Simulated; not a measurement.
# HfB2 (P6/mmm): pressure against volume, fitted and tested on a withheld row

System: HfB2 (P6/mmm), 2 B and 1 Hf in the cell. From the study “HfB2 (P6/mmm): zone-centre modes under pressure”.

Method: DFT LDA, scalar-relativistic, plane waves, PAW; PAW set soft_1. Settings shared by all rows: cutoff 420 eV. Spin-orbit coupling is left out, which can matter for the heavy elements here. The PAW files were made for PBE; the program adapts parts of them to the functional of the run, but their partial waves stay those of PBE, an approximation that was not tested in this session. Only the zone centre was solved, so an instability at another wavevector cannot show here.

Each row is one cell with its response, relaxed at fixed volume as far as symmetry leaves anything free; energies are extrapolated to zero smearing, and E0 is that at rest; shape and atoms are relaxed in each cell where symmetry leaves them free; all runs use 15×15×12 k points and Methfessel-Paxton smearing of 0.2 eV.

Computed values, one withheld:

| volume (Å³/atom) | pressure (GPa) |
| --- | --- |
| 8.5609 | 35.40 |
| 8.7512 | 26.84 |
| 8.9414 | 19.11 |
| 9.1317 | 12.10 |
| 9.3219 | 5.76 |
| 9.417 | 2.81 |
| 9.5121 | 0.00 |
| 9.7024 | -5.21 |
| 9.8926 | ? |
| 10.083 | -14.22 |

Q: Choose a law, fit it, and give the withheld pressure (volume = 9.8926 Å³/atom).

**Law.** The bulk modulus is B = −dP/d ln V, and it changes with volume, so the pressure is fitted as a parabola in u = ln(V/9.417). In symbols, P = c0 + c1 u + c2 u², with pressure in GPa.

**Fit.** Least squares on 9 rows gives c0 = 2.7798, c1 = -286.958 and c2 = 571.212.

| volume (Å³/atom) | u | computed | fit | computed − fit |
| --- | --- | --- | --- | --- |
| 8.5609 | -0.095311 | 35.40 | 35.319 | 0.081 |
| 8.7512 | -0.073326 | 26.84 | 26.892 | -0.052 |
| 8.9414 | -0.051824 | 19.11 | 19.185 | -0.075 |
| 9.1317 | -0.030765 | 12.10 | 12.149 | -0.049 |
| 9.3219 | -0.01015 | 5.76 | 5.751 | 0.009 |
| 9.417 | 0 | 2.81 | 2.780 | 0.030 |
| 9.5121 | 0.010048 | 0.00 | -0.046 | 0.046 |
| 9.7024 | 0.029857 | -5.21 | -5.279 | 0.069 |
| 10.083 | 0.068334 | -14.22 | -14.162 | -0.058 |

At V = 9.417, where u = 0, the slope gives B = −dP/d ln V = 287 GPa. The fit crosses zero pressure at u = 0.00988, V = 9.511 Å³/atom.

**Prediction.** At volume = 9.8926 Å³/atom, u = 0.04927, so the law predicts -9.972 GPa. The computed value is -9.94 GPa, 0.032 above the prediction (0.3 % of it). The row lies between fitted rows, so this is an interpolation. The miss is smaller than the rms residual of the fit, 0.056.

Wall times in the study that this comes from, which may hold more runs than are used here (LDA, HfB2, 3 atoms, cutoff 420 eV), all on 4 threads of Intel Xeon Platinum 8581C at 2.10GHz (Emerald Rapids), shared host:

| run | k-mesh | runs | wall time |
| --- | --- | --- | --- |
| cell relaxation | 9×9×6 | 1 | 1.7 s |
| cell relaxation | 15×15×12 | 11 | 3 to 4.8 s each |
| DFPT phonons | 15×15×12 | 10 | 17 to 25 s each |

[Hosts, paths, dates, database ids (printed as entryN), source tags and the programs' standing remarks are cut or masked in the printed files.]
